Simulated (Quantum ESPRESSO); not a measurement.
# Grüneisen parameters and expansion of KBr (Fm-3m), part 2 of 8

Wanted: mode Grüneisen parameters of KBr and a free-energy fit over volumes.

Experimental results on record:
- volume expansion coefficient 116.1 1e-6/K and heat capacity C_P per formula unit 52.3 J/mol/K near room temperature (given in “High-Throughput Prediction of Finite-Temperature Properties using the Quasi-Harmonic Approximation”, 2016, arXiv:1603.06924)
- volume expansion coefficient 117.6 1e-6/K near room temperature (given in “Descriptors for thermal expansion in solids”, 2017, arXiv:1701.03966)

Quantum ESPRESSO 7.5; DFT PBE, scalar-relativistic, plane waves, GBRV ultrasoft pseudopotentials.

So far. Step 2 (A first coarse run): The start is under 0.15 GPa at this level and looks like an insulator or semiconductor on this mesh.

**3. Relaxation**

The vibrations must be taken about the equilibrium of this functional, not about the starting cell, so the structure is relaxed.

relax.in

```
&CONTROL
  calculation   = 'vc-relax'
  prefix        = 'x'
  outdir        = './tmp'
  pseudo_dir    = './pseudo'
  tprnfor       = .true.
  tstress       = .true.
  forc_conv_thr = 2.0d-05
  etot_conv_thr = 1.0d-07
  nstep         = 40
/
&SYSTEM
  ibrav       = 0
  nat         = 2
  ntyp        = 2
  ecutwfc     = 40.0
  ecutrho     = 240.0
  occupations = 'fixed'
  nbnd        = 10
/
&ELECTRONS
  conv_thr         = 1.0d-11
  mixing_beta      = 0.7
  electron_maxstep = 100
/
&IONS
/
&CELL
  press_conv_thr = 0.1
/
ATOMIC_SPECIES
 K      39.0983  K.upf
 Br     79.9040  Br.upf
CELL_PARAMETERS angstrom
     0.000000000    3.300000000    3.300000000
     3.300000000    0.000000000    3.300000000
     3.300000000    3.300000000    0.000000000
ATOMIC_POSITIONS crystal
 K      0.000000000   0.000000000   0.000000000
 Br     0.500000000   0.500000000   0.500000000
K_POINTS automatic
 6 6 6 0 0 0
```

Run with:

```bash
> OMP_NUM_THREADS=1 mpirun -n 4 pw.x -nk 4 -in relax.in > relax.out
```

Output:

```text
[banner, memory and clock lines left out]
Program PWSCF v.7.5

     Message from routine setup:
     using ibrav=0 with symmetry is DISCOURAGED, use correct ibrav instead

     G-vector sticks info

     bravais-lattice index     =            0
     lattice parameter (alat)  =       8.8192  a.u.
     unit-cell volume          =     485.0298 (a.u.)^3
     number of atoms/cell      =            2
     number of atomic types    =            2
     number of electrons       =        16.00
     number of Kohn-Sham states=           10
     kinetic-energy cutoff     =      40.0000  Ry
     charge density cutoff     =     240.0000  Ry
     scf convergence threshold =      1.0E-11
     mixing beta               =       0.7000
     number of iterations used =            8  plain     mixing
     energy convergence thresh.=      1.0E-07
     force convergence thresh. =      2.0E-05
     press convergence thresh. =      1.0E-01
     Exchange-correlation=  SLA  PW   PBX  PBC
                           (   1   4   3   4   0   0   0)
     nstep                     =           40

     celldm(1)=   8.819172  celldm(2)=   0.000000  celldm(3)=   0.000000
     celldm(4)=   0.000000  celldm(5)=   0.000000  celldm(6)=   0.000000

     crystal axes: (cart. coord. in units of alat)
               a(1) = (   0.000000   0.707107   0.707107 )
               a(2) = (   0.707107   0.000000   0.707107 )
               a(3) = (   0.707107   0.707107   0.000000 )

     reciprocal axes: (cart. coord. in units 2 pi/alat)
               b(1) = ( -0.707107  0.707107  0.707107 )
               b(2) = (  0.707107 -0.707107  0.707107 )
               b(3) = (  0.707107  0.707107 -0.707107 )

     PseudoPot. # 1 for K  read from file:
     ./pseudo/K.upf
     Pseudo is Ultrasoft + core correction, Zval =  9.0
     Using radial grid of  841 points,  6 beta functions with:
                l(1) =   0
                l(2) =   0
                l(3) =   1
                l(4) =   1
                l(5) =   2
                l(6) =   2
     Q(r) pseudized with  6 coefficients,  rinner =    1.500   1.500   1.500
                                                       1.500   1.500

     PseudoPot. # 2 for Br read from file:
     ./pseudo/Br.upf
     Pseudo is Ultrasoft + core correction, Zval =  7.0
     Using radial grid of  879 points,  6 beta functions with:
                l(1) =   0
                l(2) =   0
                l(3) =   1
                l(4) =   1
                l(5) =   2
                l(6) =   2
     Q(r) pseudized with  8 coefficients,  rinner =    1.100   1.100   1.100
                                                       1.100   1.100

     atomic species   valence    mass     pseudopotential
     K                 9.00    39.09830     K ( 1.00)
     Br                7.00    79.90400     Br( 1.00)

     48 Sym. Ops., with inversion, found

   Cartesian axes

     site n.     atom                  positions (alat units)
         1        K      tau(   1) = (   0.0000000   0.0000000   0.0000000  )
         2        Br     tau(   2) = (   0.7071068   0.7071068   0.7071068  )

     number of k points=    16
                       cart. coord. in units 2pi/alat
        k(    1) = (   0.0000000   0.0000000   0.0000000), wk =   0.0092593
        k(    2) = (   0.1178511   0.1178511  -0.1178511), wk =   0.0740741
        k(    3) = (   0.2357023   0.2357023  -0.2357023), wk =   0.0740741
        k(    4) = (  -0.3535534  -0.3535534   0.3535534), wk =   0.0370370
        k(    5) = (   0.2357023   0.0000000  -0.0000000), wk =   0.0555556
        k(    6) = (   0.3535534   0.1178511  -0.1178511), wk =   0.2222222
        k(    7) = (  -0.2357023  -0.4714045   0.4714045), wk =   0.2222222
        k(    8) = (  -0.1178511  -0.3535534   0.3535534), wk =   0.2222222
        k(    9) = (   0.0000000  -0.2357023   0.2357023), wk =   0.1111111
        k(   10) = (   0.4714045   0.0000000  -0.0000000), wk =   0.0555556
        k(   11) = (  -0.1178511  -0.5892557   0.5892557), wk =   0.2222222
        k(   12) = (  -0.0000000  -0.4714045   0.4714045), wk =   0.1111111
        k(   13) = (  -0.7071068   0.0000000   0.0000000), wk =   0.0277778
        k(   14) = (  -0.2357023  -0.4714045   0.7071068), wk =   0.2222222
        k(   15) = (  -0.1178511  -0.3535534   0.5892557), wk =   0.2222222
        k(   16) = (  -0.7071068   0.2357023   0.0000000), wk =   0.1111111

     Dense  grid:    30467 G-vectors     FFT dimensions: (  45,  45,  45)

     Smooth grid:    16529 G-vectors     FFT dimensions: (  36,  36,  36)

     Check: negative core charge=   -0.000001

     Initial potential from superposition of free atoms

     starting charge      15.4966, renormalised to      16.0000
     Starting wfcs are   12 randomized atomic wfcs

     per-process dynamical memory:    48.4 Mb

     Self-consistent Calculation

     iteration #  1     ecut=    40.00 Ry     beta= 0.70
     Davidson diagonalization with overlap
     ethr =  1.00E-02,  avg # of iterations =  5.9

     Threshold (ethr) on eigenvalues was too large:
     Diagonalizing with lowered threshold

     Davidson diagonalization with overlap
     ethr =  6.04E-04,  avg # of iterations =  2.6

     total energy              =    -104.06362345 Ry
     estimated scf accuracy    <       0.08981374 Ry

     iteration #  2     ecut=    40.00 Ry     beta= 0.70
     Davidson diagonalization with overlap
     ethr =  5.61E-04,  avg # of iterations =  2.6

     total energy              =    -104.09183648 Ry
     estimated scf accuracy    <       0.00911377 Ry

     iteration #  3     ecut=    40.00 Ry     beta= 0.70
     Davidson diagonalization with overlap
     ethr =  5.70E-05,  avg # of iterations =  7.8

     total energy              =    -104.09436280 Ry
     estimated scf accuracy    <       0.00068089 Ry

     iteration #  4     ecut=    40.00 Ry     beta= 0.70
     Davidson diagonalization with overlap
     ethr =  4.26E-06,  avg # of iterations =  6.6

     total energy              =    -104.09465036 Ry
     estimated scf accuracy    <       0.00012704 Ry

     iteration #  5     ecut=    40.00 Ry     beta= 0.70
     Davidson diagonalization with overlap
     ethr =  7.94E-07,  avg # of iterations =  3.1

     total energy              =    -104.09470035 Ry
     estimated scf accuracy    <       0.00002826 Ry

     iteration #  6     ecut=    40.00 Ry     beta= 0.70
     Davidson diagonalization with overlap
     ethr =  1.77E-07,  avg # of iterations =  2.1

     total energy              =    -104.09470145 Ry
     estimated scf accuracy    <       0.00000396 Ry

     iteration #  7     ecut=    40.00 Ry     beta= 0.70
[...]
b(1) = ( -0.705338  0.705338  0.705338 )
               b(2) = (  0.705338 -0.705338  0.705338 )
               b(3) = (  0.705338  0.705338 -0.705338 )

     PseudoPot. # 1 for K  read from file:
     ./pseudo/K.upf
     Pseudo is Ultrasoft + core correction, Zval =  9.0
     Using radial grid of  841 points,  6 beta functions with:
                l(1) =   0
                l(2) =   0
                l(3) =   1
                l(4) =   1
                l(5) =   2
                l(6) =   2
     Q(r) pseudized with  6 coefficients,  rinner =    1.500   1.500   1.500
[...]
PseudoPot. # 2 for Br read from file:
     ./pseudo/Br.upf
     Pseudo is Ultrasoft + core correction, Zval =  7.0
     Using radial grid of  879 points,  6 beta functions with:
                l(1) =   0
                l(2) =   0
                l(3) =   1
                l(4) =   1
                l(5) =   2
                l(6) =   2
     Q(r) pseudized with  8 coefficients,  rinner =    1.100   1.100   1.100
[...]
atomic species   valence    mass     pseudopotential
     K                 9.00    39.09830     K ( 1.00)
     Br                7.00    79.90400     Br( 1.00)

     48 Sym. Ops., with inversion, found

   Cartesian axes

     site n.     atom                  positions (alat units)
         1        K      tau(   1) = (   0.0000000  -0.0000000  -0.0000000  )
         2        Br     tau(   2) = (   0.7088797   0.7088797   0.7088797  )

     number of k points=    16
                       cart. coord. in units 2pi/alat
[...]
k(    9) = (  -0.0000000  -0.2351128   0.2351128), wk =   0.1111111
        k(   10) = (   0.4702255   0.0000000  -0.0000000), wk =   0.0555556
        k(   11) = (  -0.1175564  -0.5877819   0.5877819), wk =   0.2222222
        k(   12) = (  -0.0000000  -0.4702255   0.4702255), wk =   0.1111111
        k(   13) = (  -0.7053383  -0.0000000   0.0000000), wk =   0.0277778
        k(   14) = (  -0.2351128  -0.4702255   0.7053383), wk =   0.2222222
        k(   15) = (  -0.1175564  -0.3526691   0.5877819), wk =   0.2222222
        k(   16) = (  -0.7053383   0.2351128   0.0000000), wk =   0.1111111

     Dense  grid:    30731 G-vectors     FFT dimensions: (  45,  45,  45)

     Smooth grid:    16625 G-vectors     FFT dimensions: (  36,  36,  36)

     Check: negative core charge=   -0.000001

     Initial potential from superposition of free atoms

     starting charge      15.4966, renormalised to      16.0000
     Starting wfcs are   12 randomized atomic wfcs

     per-process dynamical memory:    48.6 Mb

     Self-consistent Calculation

[...]
c_bands:  1 eigenvalues not converged
     c_bands:  1 eigenvalues not converged
     c_bands:  1 eigenvalues not converged
[...]
total energy              =    -104.09489279 Ry
[...]
iteration # 14     ecut=    40.00 Ry     beta= 0.70
     Davidson diagonalization with overlap
     ethr =  4.71E-12,  avg # of iterations =  2.0

     total energy              =    -104.09489279 Ry
     estimated scf accuracy    <          4.1E-10 Ry

     iteration # 15     ecut=    40.00 Ry     beta= 0.70
     Davidson diagonalization with overlap
     ethr =  2.56E-12,  avg # of iterations =  1.2

     total energy              =    -104.09489279 Ry
     estimated scf accuracy    <          5.7E-10 Ry

     iteration # 16     ecut=    40.00 Ry     beta= 0.70
     Davidson diagonalization with overlap
     ethr =  2.56E-12,  avg # of iterations =  4.1

     total energy              =    -104.09489279 Ry
     estimated scf accuracy    <          2.6E-10 Ry

     iteration # 17     ecut=    40.00 Ry     beta= 0.70
     Davidson diagonalization with overlap
     ethr =  1.65E-12,  avg # of iterations =  1.8

     total energy              =    -104.09489279 Ry
     estimated scf accuracy    <          5.6E-11 Ry

     iteration # 18     ecut=    40.00 Ry     beta= 0.70
     Davidson diagonalization with overlap
     ethr =  3.48E-13,  avg # of iterations =  3.9

     total energy              =    -104.09489279 Ry
     estimated scf accuracy    <          6.9E-12 Ry

     iteration # 19     ecut=    40.00 Ry     beta= 0.70
     Davidson diagonalization with overlap
     ethr =  1.00E-13,  avg # of iterations =  2.9

     total energy              =    -104.09489279 Ry
     estimated scf accuracy    <          2.3E-12 Ry

     iteration # 20     ecut=    40.00 Ry     beta= 0.70
     Davidson diagonalization with overlap
     ethr =  1.00E-13,  avg # of iterations =  1.0

     total energy              =    -104.09489279 Ry
     estimated scf accuracy    <          1.5E-12 Ry

     iteration # 21     ecut=    40.00 Ry     beta= 0.70
     Davidson diagonalization with overlap
     ethr =  1.00E-13,  avg # of iterations =  1.2

     End of self-consistent calculation

          k = 0.0000 0.0000 0.0000 (  2085 PWs)   bands (ev):

[...]
k = 0.1176 0.1176-0.1176 (  2088 PWs)   bands (ev):

[...]
k = 0.2351 0.2351-0.2351 (  2090 PWs)   bands (ev):

[...]
k = 0.2351 0.0000-0.0000 (  2061 PWs)   bands (ev):

[...]
k = 0.3527 0.1176-0.1176 (  2090 PWs)   bands (ev):

[...]
k =-0.2351-0.4702 0.4702 (  2092 PWs)   bands (ev):

[...]
k =-0.1176-0.3527 0.3527 (  2082 PWs)   bands (ev):

[...]
k =-0.0000-0.2351 0.2351 (  2083 PWs)   bands (ev):

   -26.7537 -11.3286 -10.2440 -10.2255 -10.0913   0.3578   0.8396   0.8530
     6.9030   8.3152

          k = 0.4702 0.0000-0.0000 (  2080 PWs)   bands (ev):

   -26.7516 -11.2430 -10.2514 -10.2514 -10.1884   0.2372   0.8208   0.8208
     7.2297   7.5702

          k =-0.1176-0.5878 0.5878 (  2092 PWs)   bands (ev):

   -26.7503 -11.2246 -10.2830 -10.2530 -10.1863   0.2494   0.6236   0.7524
     7.3428   8.4625

          k =-0.0000-0.4702 0.4702 (  2091 PWs)   bands (ev):

   -26.7502 -11.2876 -10.2881 -10.2427 -10.1024   0.2623   0.4427   0.7065
     8.0117   9.0890

          k =-0.7053-0.0000 0.0000 (  2100 PWs)   bands (ev):

   -26.7499 -11.1422 -10.3139 -10.2605 -10.2605   0.2419   0.7637   0.7637
     6.9253   8.2192

          k =-0.2351-0.4702 0.7053 (  2092 PWs)   bands (ev):

   -26.7511 -11.2993 -10.2638 -10.2461 -10.1037   0.1927   0.6762   0.7079
     7.8912   8.0827

          k =-0.1176-0.3527 0.5878 (  2100 PWs)   bands (ev):

   -26.7502 -11.2877 -10.2731 -10.2604 -10.1002   0.2300   0.5248   0.6558
     8.2446   8.6273

          k =-0.7053 0.2351 0.0000 (  2090 PWs)   bands (ev):

   -26.7498 -11.2159 -10.3003 -10.2733 -10.1611   0.3467   0.5767   0.6031
     7.6477   8.9403

     highest occupied, lowest unoccupied level (ev):     1.0461    5.4602

!    total energy              =    -104.09489279 Ry
     estimated scf accuracy    <          4.2E-14 Ry

     The total energy is the sum of the following terms:
     one-electron contribution =     -29.69025418 Ry
     hartree contribution      =      19.52959307 Ry
     xc contribution           =     -35.28341411 Ry
     ewald contribution        =     -58.65081758 Ry

     convergence has been achieved in  21 iterations

     Forces acting on atoms (cartesian axes, Ry/au):

     atom    1 type  1   force =    -0.00000000   -0.00000000   -0.00000000
     atom    2 type  2   force =     0.00000000    0.00000000   -0.00000000

     Total force =     0.000000     Total SCF correction =     0.000000

     Computing stress (Cartesian axis) and pressure

          total   stress  (Ry/bohr**3)                   (kbar)     P=        0.27
   0.00000185   0.00000000  -0.00000000            0.27        0.00       -0.00
   0.00000000   0.00000185   0.00000000            0.00        0.27        0.00
  -0.00000000  -0.00000000   0.00000185           -0.00       -0.00        0.27

     XML data file, charge density, pseudopotentials, collected wavefunctions
```

Wall time 23 s (4 MPI ranks of Arm Neoverse V2, shared host).

Step by step:

```csv
step,energy less that of the first step (eV),largest force (eV/Å),volume (Å³)
1,0.0000,0.0000,71.87
2,0.0000,0.0000,71.93
3,-0.0001,0.0000,71.98
4,-0.0001,0.0000,72.07
5,-0.0002,0.0000,72.20
6,-0.0002,0.0000,72.39
7,-0.0002,0.0000,72.42
8,-0.0026,0.0000,72.42
```

```csv
"conventional cell, symmetrised",before,after,change
a (Å),6.600,6.617,+0.3 %
b (Å),6.600,6.617,+0.3 %
c (Å),6.600,6.617,+0.3 %
volume (Å³/atom),35.94,36.21,+0.8 %
```

The relaxed structure:

```cif
data_structure
_symmetry_space_group_name_H-M 'P 1'
_symmetry_Int_Tables_number 1
_cell_length_a 4.6786
_cell_length_b 4.6786
_cell_length_c 4.6786
_cell_angle_alpha 60.000
_cell_angle_beta 60.000
_cell_angle_gamma 60.000
_cell_volume 72.42
loop_
_atom_site_label
_atom_site_type_symbol
_atom_site_fract_x
_atom_site_fract_y
_atom_site_fract_z
_atom_site_occupancy
K1 K 0.00000 0.00000 0.00000 1
Br2 Br 0.50000 0.50000 0.50000 1
```

This step gave:

```
volume per atom   : 36.21 Å³
pressure          : 0.02700 GPa
gap on the k-mesh : 4.414 eV
```

After the last step pw.x solved the final cell once more on a basis chosen for it, which moves the energy without moving the atoms.

(Part 2 of 8 ends here.)

[Logs are printed without paths, hosts, clocks, repeated set-up lines and the standing remarks that a program may print on its own settings, such as how far it seeks lower states.]

[Hosts, paths, dates, database ids (printed as entryN), source tags and the programs' standing remarks are cut or masked in the printed files.]

[A step with changed settings may run another functional than the one named; its input shows which.]

[Of the runs on displaced cells, only some may be shown.]
